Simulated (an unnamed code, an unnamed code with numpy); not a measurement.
# Electron–phonon renormalisation of the gap of SnSeS, part 2 of 3

Aim: by how much do lattice vibrations shift the gap of SnSeS at 0 K and on heating? The cell was relaxed beforehand at this level; its volume lies 5.4 % under that of the starting entry.

unnamed code; DFT PBEsol, scalar-relativistic, plane waves, PAW; PAW set soft_1.

So far, highest frequency (cm⁻¹): step 5 (phonons) 315.

## (7) Displaced supercell, sign 1

All modes are displaced at once by their r.m.s. amplitudes at 0 K with random signs.

File input.yaml:

```yaml
crystal:
  lattice:
    - [11.2014717591, -8.599e-07, 0.0]
    - [-5.6007351349, 9.7007595331, 0.0]
    - [0.0, 0.0, 6.1057871006]
  atoms:
    - { symbol: Sn, position: [0.1149480246, 0.2293700924, 0.012401927] }
    - { symbol: Sn, position: [0.4412100677, 0.2153033076, 0.0044522402] }
    - { symbol: Sn, position: [0.7820419946, 0.2221389385, -0.0032563311] }
    - { symbol: Sn, position: [0.1104312163, 0.5561343768, 0.0047934342] }
    - { symbol: Sn, position: [0.444520527, 0.5521881823, -0.0101844044] }
    - { symbol: Sn, position: [0.7751943265, 0.5555264197, 0.0047958955] }
    - { symbol: Sn, position: [0.1061585534, 0.884855587, 0.0146355007] }
    - { symbol: Sn, position: [0.4411435464, 0.8909278699, 0.0171558938] }
    - { symbol: Sn, position: [0.7826819904, 0.892582249, 0.0146158604] }
    - { symbol: Se, position: [0.0016274826, 0.0039132142, 0.7473693889] }
    - { symbol: Se, position: [0.3296936014, 0.0009541438, 0.7418278774] }
    - { symbol: Se, position: [0.6663380531, 0.0076719653, 0.7512924255] }
    - { symbol: Se, position: [0.0071163032, 0.334644679, 0.7482094666] }
    - { symbol: Se, position: [0.333598526, 0.3315789265, 0.7400834143] }
    - { symbol: Se, position: [0.667293374, 0.3310058644, 0.7511407729] }
    - { symbol: Se, position: [0.0013968857, 0.6657563328, 0.7574838053] }
    - { symbol: Se, position: [0.3323157137, 0.6662629369, 0.7415638158] }
    - { symbol: Se, position: [0.6708563415, 0.6708951067, 0.7438230484] }
    - { symbol: S, position: [0.2238775783, 0.1097383313, 0.252208163] }
    - { symbol: S, position: [0.5432593685, 0.1082416919, 0.2535947542] }
    - { symbol: S, position: [0.8894798319, 0.1102261375, 0.2622275863] }
    - { symbol: S, position: [0.2179042184, 0.4446131632, 0.2381746669] }
    - { symbol: S, position: [0.5517670047, 0.4431706622, 0.2402949208] }
    - { symbol: S, position: [0.8836683623, 0.4380430943, 0.2392790179] }
    - { symbol: S, position: [0.2256111352, 0.7731539642, 0.2376706558] }
    - { symbol: S, position: [0.5563410652, 0.773368323, 0.2547390275] }
    - { symbol: S, position: [0.8890598393, 0.7718058145, 0.249483124] }
kpoints:
  mp_grid: { grid: [2, 2, 3] }
hamiltonian:
  xc: pbesol
  pseudopotentials: { kind: paw, paw: { folder: soft_1 }, xc_functional: pbe }
scf:
  occupations: { method: gaussian, width: 0.01 }
  n_extra_bands: 8
output:
  forces: true
  stress: true
  eigenvalues: true
  eigenstates:
    kpoints:
      - [0.773202755, 0.226797245, 0.277738723]
      - [0.0, 0.773202755, 0.277738723]
      - [0.773202755, 1.0, 0.722261277]
      - [0.617006209, 0.382993791, 0.65972837]
      - [1.0, 0.617006209, 0.65972837]
      - [0.617006209, 0.0, 0.34027163]
```

Launch:

```sh
> dft run input.yaml --threads 4 --pin off --max-ram 10240MiB --backend cpu --events-out ev --progress --plain --runs-dir out
```

Wall time 91 s (4 threads of Arm Neoverse V1, shared host); peak memory 2.8 GiB.

Numbers from this step:

```
free energy     : -110340.0664 eV
pressure        : 0.4538 GPa
energy per atom : -4086.6691 eV
```

From the run's Fermi level; bands 1 to 162 are filled. Levels at the listed points:

```
    k1      k2      k3  band 160 (eV)  band 161 (eV)  band 162 (eV)  band 163 (eV)  band 164 (eV)  band 165 (eV)
0.7732  0.2268  0.2777        -0.7742         -0.727        -0.4452         0.7341         0.8292         0.8665
     0  0.7732  0.2777        -0.7825         -0.726        -0.4192         0.7747         0.8334         0.8532
0.7732       1  0.7223        -0.7519        -0.7336         -0.444         0.7328         0.8218         0.8899
 0.617   0.383  0.6597         -0.819        -0.6064        -0.5912         0.3935          1.376           1.39
     1   0.617  0.6597        -0.8343        -0.6379         -0.533         0.4375          1.341          1.374
 0.617       0  0.3403        -0.8241         -0.637        -0.5643         0.3767          1.383          1.406
```

Force (size) by element, in eV/Å:

```
element  atoms   mean  spread (r.m.s.)  least  largest
     Sn      9  0.598            0.191  0.336    0.886
     Se      9  0.416            0.206  0.145    0.746
      S      9  0.459            0.231  0.096    0.824
```

The atoms with the largest values:

```
atom        x, y, z (Å)           force (eV/Å)
 Sn3  7.52, 2.15, -0.02   -0.129, 0.100, 0.870
 Sn1   0.00, 2.23, 0.08   0.220, -0.778, 0.233
 S25  -1.80, 7.50, 1.45   -0.479, 0.021, 0.671
Se16  -3.71, 6.46, 4.63  -0.237, 0.073, -0.704
 Sn8  -0.05, 8.64, 0.10  0.631, -0.027, -0.354
Se12   7.42, 0.07, 4.59  0.149, -0.680, -0.110
 S26   1.90, 7.50, 1.56  -0.080, 0.122, -0.678
 Sn5  1.89, 5.36, -0.06   -0.109, 0.417, 0.522
```

The run ends at a pressure of 0.45 GPa, with forces up to 0.89 eV/Å.

## (8) Displaced supercell, sign -1

The mirror configuration, which cancels the odd orders.

input.yaml, the sections that differ from step 7:

```yaml
crystal:
  lattice:
    - [11.2014717591, -8.599e-07, 0.0]
    - [-5.6007351349, 9.7007595331, 0.0]
    - [0.0, 0.0, 6.1057871006]
  atoms:
    - { symbol: Sn, position: [0.1072741976, 0.215074352, 0.0032850874] }
    - { symbol: Sn, position: [0.4476788212, 0.2291411368, 0.0112347742] }
    - { symbol: Sn, position: [0.773513561, 0.222305506, 0.0189433455] }
    - { symbol: Sn, position: [0.1117910059, 0.5549767343, 0.0108935802] }
    - { symbol: Sn, position: [0.4443683619, 0.5589229289, 0.0258714188] }
    - { symbol: Sn, position: [0.7803612291, 0.5555846914, 0.0108911189] }
    - { symbol: Sn, position: [0.1160636688, 0.8929221908, 0.0010515137] }
    - { symbol: Sn, position: [0.4477453425, 0.8868499079, -0.0014688794] }
    - { symbol: Sn, position: [0.7728735651, 0.8851955288, 0.001071154] }
    - { symbol: Se, position: [-0.0016274826, -0.0039132142, 0.7434936555] }
    - { symbol: Se, position: [0.3369730653, -0.0009541438, 0.749035167] }
    - { symbol: Se, position: [0.6669952802, -0.0076719653, 0.7395706189] }
    - { symbol: Se, position: [-0.0071163032, 0.3320219877, 0.7426535778] }
    - { symbol: Se, position: [0.3330681406, 0.3350877401, 0.7507796301] }
    - { symbol: Se, position: [0.6660399594, 0.3356608023, 0.7397222715] }
    - { symbol: Se, position: [-0.0013968857, 0.6675770005, 0.7333792391] }
    - { symbol: Se, position: [0.334350953, 0.6670703964, 0.7492992286] }
    - { symbol: Se, position: [0.6624769918, 0.6624382266, 0.747039996] }
    - { symbol: S, position: [0.2205668662, 0.1124838909, 0.241243778] }
    - { symbol: S, position: [0.5678517426, 0.1139805303, 0.2398571868] }
    - { symbol: S, position: [0.8882979459, 0.1119960847, 0.2312243547] }
    - { symbol: S, position: [0.226540226, 0.4442757257, 0.2552772741] }
    - { symbol: S, position: [0.5593441065, 0.4457182267, 0.2531570202] }
    - { symbol: S, position: [0.8941094154, 0.4508457946, 0.2541729231] }
    - { symbol: S, position: [0.2188333092, 0.7824015914, 0.2557812852] }
    - { symbol: S, position: [0.5547700459, 0.7821872325, 0.2387129135] }
    - { symbol: S, position: [0.8887179385, 0.783749741, 0.243968817] }
# kpoints, hamiltonian, scf, output: as in step 7
```

Elapsed: 91 s, on 4 threads; peak memory 2.9 GiB.

This step gave:

| Property | Result |
| --- | --- |
| free energy | -110340.0435 eV |
| pressure | 0.2330 GPa |
| energy per atom | -4086.6683 eV |

From the run's Fermi level; bands 1 to 162 are filled. Levels at the listed points:

```
    k1      k2      k3  band 160 (eV)  band 161 (eV)  band 162 (eV)  band 163 (eV)  band 164 (eV)  band 165 (eV)
0.7732  0.2268  0.2777         -0.714        -0.7024         -0.371         0.6975         0.7741         0.8439
     0  0.7732  0.2777        -0.7293        -0.7097        -0.3734         0.6861         0.7944         0.8199
0.7732       1  0.7223        -0.7439        -0.6853         -0.349         0.7147         0.7797         0.8531
 0.617   0.383  0.6597        -0.8196        -0.5537        -0.5286         0.3697          1.287          1.379
     1   0.617  0.6597        -0.8153        -0.6191        -0.4885         0.3304           1.32          1.391
 0.617       0  0.3403        -0.8324         -0.568        -0.4875         0.3806          1.296           1.37
```

The run ends at a pressure of 0.23 GPa, with forces up to 1.4 eV/Å.

## (9) The gap's renormalisation

Each thermal configuration displaces all atoms of the supercell along all modes at once, with r.m.s. amplitudes and random signs, and is paired with its mirror image. A pair's edges are averaged and taken against the cell at rest. The pairs give the spread. Only the first pair of displaced runs is shown.

This step: DFT PBEsol, scalar-relativistic, plane waves, PAW; PAW set soft_1 (unnamed code with numpy post-processing).

Numbers from this step:

- gap at rest: 0.7907 eV
- modes left out: 0
- atoms: 27
- zero point renormalisation: -24.2 meV
- Fröhlich term left out: -53.9 meV at 0 K: isotropic Froehlich term of the waves longer than the supercell, not in the shifts above

Fixed cell; edges from the mean electrostatic potential; means over the degenerate sets; no Froehlich term for waves longer than the supercell; rows above 0 K are left out, by a rule for cells under 30 atoms. Renormalisation, by row:

```
T (K)  pairs of lines  gap shift (meV)  standard error (meV)  valence edge (meV)  conduction edge (meV)  potential energy (meV/atom)  harmonic value (meV/atom)  pressure change (GPa)
    0               4            -24.2                   5.5                21.9                   -2.4                        15.18                      15.18                   0.25
```

## (10) Another volume, V/V0 0.985

A slightly different volume, for the modes' and the gap's change with it.

This step: DFT PBEsol, scalar-relativistic, plane waves, PAW; PAW set soft_1 (unnamed code).

System of this step: SnSeS. It takes space group P3m1 (No. 156, trigonal). The conventional cell has a = 3.715 Å, b = 3.715 Å, c = 6.075 Å, α = 90.00°, β = 90.00°, γ = 120.00°. Nearest to Sn lie 3 S at 2.59 Å and 3 Se at 2.67 Å. Se has 3 Sn at 2.67 Å nearest. Nearest to S lie 3 Sn at 2.59 Å. Farther neighbours and most contacts between anions are not listed.

File input.yaml:

```yaml
crystal:
  lattice:
    - [3.7150606688, -2.852e-07, 0.0]
    - [-1.8575300874, 3.2173370583, 0.0]
    - [0.0, 0.0, 6.0751042356]
  atoms:
    - { symbol: Sn, position: [0.3333333333, 0.6666666667, 0.0078435072] }
    - { symbol: Se, position: [0.0, 0.0, 0.7454315222] }
    - { symbol: S, position: [0.6666666667, 0.3333333333, 0.2467259705] }
kpoints:
  mp_grid: { grid: [9, 9, 4] }
hamiltonian:
  xc: pbesol
  pseudopotentials: { kind: paw, paw: { folder: soft_1 }, xc_functional: pbe }
scf:
  occupations: { method: fixed }
output:
  forces: true
  stress: true
  eigenvalues: true
relax:
  adjacent_minimum: "off"
  f_tol: 0.001
  max_steps: 60
  cell: { stress_tol: 0.01, fix: [volume] }
```

Elapsed: 17 s, on 4 threads; peak memory 0.46 GiB; 63 s of CPU time.

Step by step:

```
step  energy less that of the first step (eV)  largest force component (eV/Å)  pressure (GPa)  volume (Å³)
   1                                   0.0000                          0.1463            1.13        72.61
   2                                   0.0024                          0.2808           -0.44        72.61
   3                                  -0.0028                          0.0171            0.40        72.61
   4                                  -0.0030                          0.0065            0.26        72.61
   5                                  -0.0030                          0.0011            0.25        72.61
   6                                  -0.0030                          0.0000            0.25        72.61
  7*                                  -0.0030                          0.0000            0.25        72.61
```

Relaxation steps marked * repeat the geometry before them on a plane-wave basis chosen anew for their cell, so energy and pressure can jump there. Relaxation step 2 was tried and not accepted.

The run keeps the 6 symmetry operations that it works with, so distortions that break them were not tested.

```
conventional cell, symmetrised  before  after  change
                         a (Å)   3.715  3.731  +0.4 %
                         b (Å)   3.715  3.731  +0.4 %
                         c (Å)   6.075  6.024  -0.8 %
              volume (Å³/atom)   24.20  24.20  +0.0 %
```

The atoms that moved most (Å, as changes of fractional coordinates times the final cell):

```
atom     dx     dy      dz  length
 Se2  0.000  0.000  -0.021   0.021
  S3  0.000  0.000   0.020   0.020
```

Final coordinates:

```xyz
3
Lattice="3.7309 0.0000 0.0000 -1.8654 3.2310 0.0000 0.0000 0.0000 6.0237" Properties=species:S:1:pos:R:3 pbc="T T T"
Sn    0.0000    2.1540    0.0477
Se    0.0000    0.0000    4.4694
S     1.8654    1.0770    1.5067
```

This step gave:

- free energy: -12260.0655 eV
- pressure: 0.2451 GPa
- energy per atom: -4086.6885 eV
- volume per atom: 24.20 Å³/atom
- gap on the ground-state mesh: 0.8690 eV
- direct gap on the ground-state mesh: 1.322 eV

The relaxation ends with a largest force component of 1.3e-5 eV/Å.

## (11) Band edges at this volume, V/V0 0.985

File input.yaml:

```yaml
crystal:
  lattice:
    - [3.7308635641, -2.864e-07, 0.0]
    - [-1.865431534, 3.2310227677, 0.0]
    - [0.0, 0.0, 6.0237483438]
  atoms:
    - { symbol: Sn, position: [0.3333333333, 0.6666666667, 0.0079133683] }
    - { symbol: Se, position: [0.0, 0.0, 0.741963777] }
    - { symbol: S, position: [0.6666666667, 0.3333333333, 0.2501238546] }
kpoints:
  mp_grid: { grid: [9, 9, 4] }
hamiltonian:
  xc: pbesol
  pseudopotentials: { kind: paw, paw: { folder: soft_1 }, xc_functional: pbe }
scf:
  occupations: { method: gaussian, width: 0.01 }
  n_extra_bands: 9
output:
  eigenvalues: true
  eigenstates:
    kpoints:
      - [-0.075599082, 0.075599082, 0.277738723]
      - [-0.46099793, 0.46099793, -0.34027163]
checkpoint:
  read: start.run
  write: ck
  compress: false
  write_wavefunctions: false
  write_every: 100000
```

Wall time 2.5 s (4 threads); peak memory 0.43 GiB.

From the run's Fermi level; bands 1 to 18 are filled. Levels at the listed points:

```
     k1      k2       k3  band 16 (eV)  band 17 (eV)  band 18 (eV)  band 19 (eV)  band 20 (eV)  band 21 (eV)
-0.0756  0.0756   0.2777        -1.543       -0.8272       -0.4303         1.907         3.141         4.344
 -0.461   0.461  -0.3403        -2.706        -1.359        -1.047        0.3529         3.801         5.003
```

At this level the gap is 0.87 eV on the k-mesh of the self-consistent run, which can miss the band edges.

## (12) Phonons, V/V0 0.985

input.yaml, the sections that differ from step 11:

```yaml
scf:
  occupations: { method: fixed }
output:
  eigenvalues: true
phonons:
  method: dfpt
  qmesh: [3, 3, 1]
  temperatures: { t_max: 1000, t_step: 50 }
  qpath:
    path:
      - [[0.0, 0.0, 0.0], [0.5, 0.0, 0.0], [0.33333333, 0.33333333, 0.0], [0.0, 0.0, 0.0], [0.0, 0.0, 0.5], [0.5, 0.0, 0.5], [0.33333333, 0.33333333, 0.5], [0.0, 0.0, 0.5]]
      - [[0.5, 0.0, 0.5], [0.5, 0.0, 0.0]]
      - [[0.33333333, 0.33333333, 0.5], [0.33333333, 0.33333333, 0.0]]
    npoints: 10
# crystal, kpoints, hamiltonian: as in step 11
# checkpoint: removed
```

It took 2.1 min on 4 threads; peak memory 1 GiB; 8.1 min of CPU time.

## (13) Another volume, V/V0 1.015

The cell differs from the one that the last finished run ended in (a 3.731 → 3.752 Å, b 3.731 → 3.752 Å, c 6.024 → 6.136 Å).

input.yaml, the sections that differ from step 12:

```yaml
crystal:
  lattice:
    - [3.7524004639, -2.88e-07, 0.0]
    - [-1.8761999825, 3.2496742709, 0.0]
    - [0.0, 0.0, 6.1361646509]
  atoms:
    - { symbol: Sn, position: [0.3333333333, 0.6666666667, 0.0078435072] }
    - { symbol: Se, position: [0.0, 0.0, 0.7454315222] }
    - { symbol: S, position: [0.6666666667, 0.3333333333, 0.2467259705] }
output:
  forces: true
  stress: true
  eigenvalues: true
relax:
  adjacent_minimum: "off"
  f_tol: 0.001
  max_steps: 60
  cell: { stress_tol: 0.01, fix: [volume] }
# kpoints, hamiltonian, scf: as in step 12
# phonons: removed
```

It took 15 s on 4 threads; peak memory 0.46 GiB; 55 s of CPU time.

The steps of the relaxation:

```
step  energy less that of the first step (eV)  largest force component (eV/Å)  pressure (GPa)  volume (Å³)
   1                                   0.0000                          0.1387           -1.04        74.82
   2                                   0.0028                          0.2860            0.54        74.82
   3                                  -0.0028                          0.0165           -0.37        74.82
   4                                  -0.0030                          0.0062           -0.18        74.82
   5                                  -0.0030                          0.0005           -0.18        74.82
  6*                                  -0.0030                          0.0005           -0.18        74.82
```

Relaxation steps marked * repeat the geometry before them on a plane-wave basis chosen anew for their cell, so energy and pressure can jump there. Relaxation step 2 was tried and not accepted.

Forces are held to the 6 operations that the run works with; a distortion that breaks them can't arise in this run.

```
conventional cell, symmetrised  before  after  change
                         a (Å)   3.752  3.736  -0.4 %
                         b (Å)   3.752  3.736  -0.4 %
                         c (Å)   6.136  6.190  +0.9 %
              volume (Å³/atom)   24.94  24.94  +0.0 %
```

The atoms that moved most (Å, as changes of fractional coordinates times the final cell):

```
atom     dx     dy      dz  length
 Se2  0.000  0.000   0.022   0.022
  S3  0.000  0.000  -0.021   0.021
```

Final coordinates:

```
Sn Se S
1.0
     3.73595    0.00000    0.00000
    -1.86797    3.23543    0.00000
     0.00000    0.00000    6.19032
Sn Se S
1 1 1
Cartesian
  0.0000 2.1570 0.0480
  0.0000 0.0000 4.6361
  1.8680 1.0785 1.5062
```

This step gave:

- free energy: -12260.0657 eV
- pressure: -0.1804 GPa
- energy per atom: -4086.6886 eV
- volume per atom: 24.94 Å³/atom
- VBM k: 0, 0, -0.5
- gap on the ground-state mesh: 0.8863 eV
- direct gap on the ground-state mesh: 1.313 eV

The relaxation ends with a largest force component of 5.3e-4 eV/Å.

(Part 2 of 3 ends here.)

[Launcher and loader lines and one remark on files are left out of these logs.]

[Logs are printed without paths, hosts, clocks, repeated set-up lines and the standing remarks that a program may print on its own settings, such as how far it seeks lower states.]

[Hosts, paths, dates, database ids (printed as entryN), source tags and the programs' standing remarks are cut or masked in the printed files.]
